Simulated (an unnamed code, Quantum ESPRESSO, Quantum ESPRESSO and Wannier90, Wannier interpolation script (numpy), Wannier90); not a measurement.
## Ta: intrinsic spin Hall effect

Wanted: a Wannier model of Ta with spin–orbit coupling and its spin Hall conductivity.

Calculated with Quantum ESPRESSO and Wannier90; PBE, plane waves, spinors with spin–orbit coupling; Wannier interpolation.

Most raw output is cut from this account.

### Step 1. The starting structure

The structure is cubic, space group Im-3m (No. 229). Conventional cell: a = 3.303 Å, b = 3.303 Å, c = 3.303 Å, α = 90.00°, β = 90.00°, γ = 90.00°. Nearest to Ta lie 8 Ta at 2.86 Å.

The cell is taken from the Crystallography Open Database. 

### Step 2. Self-consistent run

Without spin–orbit coupling the spin Hall conductivity of a non-magnetic crystal vanishes, so the run uses two-component states. It also sets the energy scale for the windows of the Wannier step.

The input, scf.in:

```
&control
  calculation = 'scf', prefix = 'w', outdir = './tmp', pseudo_dir = './pseudo'
/
&system
  ibrav = 0, nat = 1, ntyp = 1
  ecutwfc = 49
  occupations = 'smearing', smearing = 'fd', degauss = 0.003675
  nbnd = 29
  noncolin = .true., lspinorb = .true.
/
&electrons
  conv_thr = 1e-09, mixing_beta = 0.4, mixing_mode = 'plain', electron_maxstep = 100
/
CELL_PARAMETERS angstrom
 -1.65128000 1.65128000 1.65128000
 1.65128000 -1.65128000 1.65128000
 1.65128000 1.65128000 -1.65128000
ATOMIC_SPECIES
 Ta 1.0 Ta.upf
ATOMIC_POSITIONS crystal
 Ta 0.00000000 0.00000000 0.00000000
K_POINTS automatic
 9 9 9 0 0 0
```

On the command line:

```console
OMP_NUM_THREADS=1 mpirun -n 4 pw.x -nk 4 -in scf.in > scf.out
```

Run time: 9.9 s. Hardware: 4 MPI ranks of Arm Neoverse N1, shared host; 39 s of CPU time.

This step gave:

| Property | Result |
| --- | --- |
| Fermi energy | 18.49 eV |

The run, held to time reversal, converged; its Fermi energy lies at 18.49 eV on this program's zero.

### Step 3. Reference path

A path that lies mostly off the mesh serves as the test of the interpolation.

The input, bands.in:

```
&control
  calculation = 'bands', prefix = 'w', outdir = './tmp', pseudo_dir = './pseudo', verbosity = 'low'
/
&system
  ibrav = 0, nat = 1, ntyp = 1
  ecutwfc = 49
  occupations = 'smearing', smearing = 'fd', degauss = 0.003675
  nbnd = 29
  noncolin = .true., lspinorb = .true.
/
&electrons
  conv_thr = 1e-09, mixing_beta = 0.4, mixing_mode = 'plain', electron_maxstep = 100, diago_full_acc = .true.
/
CELL_PARAMETERS angstrom
 -1.65128000 1.65128000 1.65128000
 1.65128000 -1.65128000 1.65128000
 1.65128000 1.65128000 -1.65128000
ATOMIC_SPECIES
 Ta 1.0 Ta.upf
ATOMIC_POSITIONS crystal
 Ta 0.00000000 0.00000000 0.00000000
K_POINTS crystal_b
6
 0.00000000 0.00000000 0.00000000 10
 0.50000000 -0.50000000 0.50000000 10
 0.00000000 0.00000000 0.50000000 10
 0.00000000 0.00000000 0.00000000 10
 0.25000000 0.25000000 0.25000000 10
 0.50000000 -0.50000000 0.50000000 10
```

On the command line:

```console
OMP_NUM_THREADS=1 mpirun -n 4 pw.x -nk 4 -in bands.in > bands.out
```

Run time: 9.7 s. Hardware: 4 MPI ranks.

### Step 4. Non-self-consistent run

This interface needs every point of a uniform mesh, without symmetry, and many empty states for the outer window.

The input, nscf.in:

```
&control
  calculation = 'nscf', prefix = 'w', outdir = './tmp', pseudo_dir = './pseudo', verbosity = 'low'
/
&system
  ibrav = 0, nat = 1, ntyp = 1
  ecutwfc = 49
  occupations = 'smearing', smearing = 'fd', degauss = 0.003675
  nbnd = 46
  noncolin = .true., lspinorb = .true.
  nosym = .true., noinv = .true.
/
&electrons
  conv_thr = 1e-09, mixing_beta = 0.4, mixing_mode = 'plain', electron_maxstep = 100, diago_full_acc = .true.
/
CELL_PARAMETERS angstrom
 -1.65128000 1.65128000 1.65128000
 1.65128000 -1.65128000 1.65128000
 1.65128000 1.65128000 -1.65128000
ATOMIC_SPECIES
 Ta 1.0 Ta.upf
ATOMIC_POSITIONS crystal
 Ta 0.00000000 0.00000000 0.00000000
K_POINTS crystal
216
 0.0000000000 0.0000000000 0.0000000000 0.00462963
 0.0000000000 0.0000000000 0.1666666667 0.00462963
 0.0000000000 0.0000000000 0.3333333333 0.00462963
 ... (the rest of the uniform mesh)
```

On the command line:

```console
OMP_NUM_THREADS=1 mpirun -n 4 pw.x -nk 4 -in nscf.in > nscf.out
```

Wall time 74 s (4 MPI ranks).

### Step 5. The interface to Wannier90

Overlaps between neighbouring points give spreads and the position operator; the spin matrices serve the spin current.

The input, pw2wan.in:

```
&inputpp
  outdir = './tmp', prefix = 'w', seedname = 'w'
  write_mmn = .true., write_amn = .true., write_spn = .true., spn_formatted = .true.
/
```

On the command line:

```console
OMP_NUM_THREADS=1 mpirun -n 4 pw2wannier90.x -in pw2wan.in > pw2wannier90.out
```

Run time: 28 s. Hardware: 4 MPI ranks; 1.9 min of CPU time.

### Step 6. Wannier90

The subspace is chosen for smoothness across the zone with the frozen states kept; with no localisation steps the functions are the projections of the trial orbitals on that subspace.

The input, w.win:

```
num_wann = 18
num_bands = 38
exclude_bands = 1-8
dis_win_max = 58.65
dis_froz_max = 21.49
dis_num_iter = 40
dis_conv_tol = 1e-7
dis_mix_ratio = 0.8
num_iter = 0
conv_tol = 1e-6
conv_window = 4
num_print_cycles = 50
guiding_centres = true
spinors = true
spn_formatted = true
write_u_matrices = true
begin projections
f=0.000000,0.000000,0.000000:s;p;d
end projections
begin unit_cell_cart
ang
 -1.65128000 1.65128000 1.65128000
 1.65128000 -1.65128000 1.65128000
 1.65128000 1.65128000 -1.65128000
end unit_cell_cart
begin atoms_frac
Ta 0.00000000 0.00000000 0.00000000
end atoms_frac
mp_grid = 6 6 6
begin kpoints
 0.0000000000 0.0000000000 0.0000000000
 0.0000000000 0.0000000000 0.1666666667
 0.0000000000 0.0000000000 0.3333333333
 ... (the rest of the uniform mesh)
end kpoints
```

On the command line:

```console
OMP_NUM_THREADS=1 mpirun -n 4 wannier90.x w > wannier90.out
```

Wannier90's subspace iteration was stopped at its cap, which is common practice; the check of the interpolation is the first test of the model.

Numbers from this step:

* gauge-invariant spread: 17.96 Å²
* diagonal spread: 0.003535 Å²
* off-diagonal spread: 12.87 Å²
* total spread: 30.83 Å²

### Step 7. Check of the interpolation

Before any sum the model is held against the path.

The input, w.win:

```
(the same file with)
geninterp = true
```

On the command line:

```console
OMP_NUM_THREADS=1 postw90.x w > geninterp.out
```

Wannier model against the run's bands. The electronic bands at the labelled points (eV, zero at the Fermi level; # counts the bands kept):

```csv
point,#1,#2,#3,#4,#5,#6,#7,#8
Γ,-7.92,-7.92,0.56,0.56,0.56,0.56,0.98,0.98
halfway,-3.66,-3.66,-1.03,-1.03,1.00,1.00,1.45,1.45
H,-3.83,-3.83,-3.83,-3.83,6.72,6.72,6.72,6.72
halfway,-2.96,-2.96,-1.95,-1.95,1.02,1.02,1.89,1.89
N,-4.40,-4.40,-1.57,-1.57,1.46,1.46,3.94,3.94
halfway,-5.65,-5.65,-0.58,-0.58,-0.18,-0.18,3.33,3.33
Γ,-7.92,-7.92,0.56,0.56,0.56,0.56,0.98,0.98
halfway,-4.60,-4.60,-1.11,-1.11,-1.00,-1.00,3.94,3.94
P,-1.71,-1.71,-1.10,-1.10,-1.10,-1.10,5.14,5.14
halfway,-1.89,-1.89,-1.63,-1.63,-1.57,-1.57,4.30,4.30
H,-3.83,-3.83,-3.83,-3.83,6.72,6.72,6.72,6.72
```

The same for DFT:

```csv
point,#1,#2,#3,#4,#5,#6,#7,#8
Γ,-7.92,-7.92,0.56,0.56,0.56,0.56,0.98,0.98
H,-3.83,-3.83,-3.83,-3.83,6.65,6.65,6.65,6.65
N,-4.40,-4.40,-1.57,-1.57,1.46,1.46,3.88,3.88
Γ,-7.92,-7.92,0.56,0.56,0.56,0.56,0.98,0.98
P,-1.71,-1.71,-1.07,-1.07,-1.07,-1.07,5.10,5.10
H,-3.83,-3.83,-3.83,-3.83,6.65,6.65,6.65,6.65
```

Read from the output:

* miss along the path near the Fermi energy, r.m.s.: 0.0176 eV
* miss along the path near the Fermi energy, largest: 0.0586 eV

### Step 8. Interpolation on dense meshes

The spin Berry curvature peaks sharply where spin–orbit coupling splits states near the Fermi energy, so the sum is repeated on finer meshes, and a temperature smooths the occupation step.

A script takes Wannier90's subspace and gauge as they are, with no iterations of its own, and reads the exact spin matrices. Pairs of states closer than 0.02 eV are damped in the spin and orbital sums (the key broadening serves the optics alone). Meshes are rounded to multiples of the Wannier mesh, and the results are averaged over the point group, which imposes its zeros and equalities. 

The input, berry.in:

```
seed = w
model = wannier90
reduce_mesh = true
fermi_energy = 18.48817
temperature = 300
threads = 4
electrons = 5
meshes = 42 42 42  90 90 90  132 132 132
outer_window = 10.36 58.65
frozen_window = 10.36 21.49
broadening = 0.2
```

On the command line:

```console
python berry.py berry.in
```

It took 59 s on 4 threads; peak memory 0.33 GiB; 3.7 min of CPU time.

Counting electrons on the dense mesh moves the Fermi energy by -67 meV from the typed one; the mesh and smearing of the self-consistent run and the miss of the model all enter. All sums of the script use the moved value.

The model follows the run's bands within 1.5 eV of the Fermi energy to 18 meV r.m.s. and 59 meV at worst, inside the 50 and 400 meV that were set as limits.

On the meshes from coarse to fine the spin Hall component z:xy at 300 K reads -120, -119 and -120 (hbar/e) S/cm. The last step changes it by under 1 %, so at the Fermi energy the sum has settled for this model.

T = 300 K, mesh [132, 132, 132]. The spin Hall conductivity, z:xy = x:yz = y:zx by shift of the Fermi energy, zero at the neutral filling:

```csv
shift of the Fermi energy (eV),"spin Hall conductivity, z:xy = x:yz = y:zx ((hbar/e) S/cm)"
-1.50,563
-1.40,512
-1.30,289
-1.20,41.8
-1.10,-162
-1.00,-254
-0.90,-276
-0.80,-296
-0.65,-367
-0.55,-462
-0.45,-415
-0.35,-229
-0.25,-125
-0.15,-102
-0.05,-109
0.00,-120
0.05,-133
0.15,-172
0.25,-229
0.35,-309
0.45,-420
0.55,-578
0.65,-780
0.80,-931
0.90,-1001
1.00,-1062
1.10,-1074
1.20,-1033
1.30,-994
1.40,-963
1.50,-937
```

### Step 9. Spin Hall conductivity by postw90

postw90 gives one component by its own formula, as a check of size and sign.

The input, w.win:

```
(the same file with)
berry = true
berry_task = shc
shc_method = qiao
berry_kmesh = 42 42 42
shc_alpha = 1
shc_beta = 2
shc_gamma = 3
kubo_adpt_smr = false
kubo_smr_fixed_en_width = 0.05
fermi_energy_min = 17.4882
fermi_energy_max = 19.4882
fermi_energy_step = 0.1
```

On the command line:

```console
OMP_NUM_THREADS=1 mpirun -n 4 postw90.x w > shc.out
```

T = 0 K, mesh [42, 42, 42]. Table of spin Hall conductivity, z:xy by shift of the Fermi energy, zero at the Fermi energy typed for the model:

```csv
shift of the Fermi energy (eV),"spin Hall conductivity, z:xy ((hbar/e) S/cm)"
-1.000,-271
-0.900,-269
-0.800,-269
-0.700,-366
-0.600,-443
-0.500,-389
-0.400,-146
-0.300,-54.9
-0.200,-16.9
-0.100,-76.2
0.000,-35.9
0.100,-116
0.200,-142
0.300,-225
0.400,-324
0.500,-482
0.600,-713
0.700,-778
0.800,-836
0.900,-894
1.000,-965
```

The scan is centred on the Fermi energy typed for the model. At zero temperature and on this coarse mesh it is a rough check: at zero shift it gives -35.9, and the dense sum at 300 K gave -120 for this component, at a Fermi energy moved by -67 meV. The two also damp close pairs of states differently (0.05 and 0.02 eV), which matters where spin–orbit splittings are that small.

### Step 10. A check by hand

The volume an atom is 18.01 Å³, and its cube root, d = 2.62 Å, serves as a length scale. One conductance quantum over that length gives (e²/h)/d = 3.874×10⁻⁵ S / 2.62×10⁻⁸ cm = 1479 S/cm. The computed -120 (ħ/e) × S/cm is -0.08 of that. For a sample with a resistivity of 50 μΩ cm (σ = 2×10⁴ S/cm, a value assumed for the example) the spin Hall angle, θ = (2e/ħ) σ_s/σ, would be 2 × -120/20000 = -1.2 %; authors who leave out the factor 2 quote half of that.

### Step 11. Outcome

```json
{"spin Hall conductivity z:xy (spin:current,field) at 300 K": "-120 (hbar/e) S/cm", "orbital Hall conductivity z:xy at 300 K, atom-centred L of all projected shells": "4116 (hbar/e) S/cm", "Wannier functions": "18, miss along the path 18 meV r.m.s. near the Fermi energy"}
```

What this shows: The spin Hall conductivity z:xy is -120 (hbar/e) S/cm. Along the transition series the intrinsic spin Hall conductivity tends to be negative up to about seven s and d electrons an atom and positive beyond, following the sign of L·S. This crystal has 5, and its sign follows the trend. Only the intrinsic part is computed; wherever there are carriers, scattering adds side-jump and skew parts of either sign.

[Logs and program files are shortened in this print: banners, set-up blocks, solver, clock and traceback lines can be left out without a mark of their own.]

[Logs are printed without paths, hosts, clocks, repeated set-up lines and the standing remarks that a program may print on its own settings, such as how far it seeks lower states.]

[Hosts, paths, dates, database ids (printed as entryN), source tags and the programs' standing remarks are cut or masked in the printed files.]

[Where a cell is said to come from a database of computed structures, the database is the Materials Project.]

[Lattice constants of own cells that a recipe calls measured were typed without a cited source.]

[This study's Quantum ESPRESSO runs used version 7.5.]
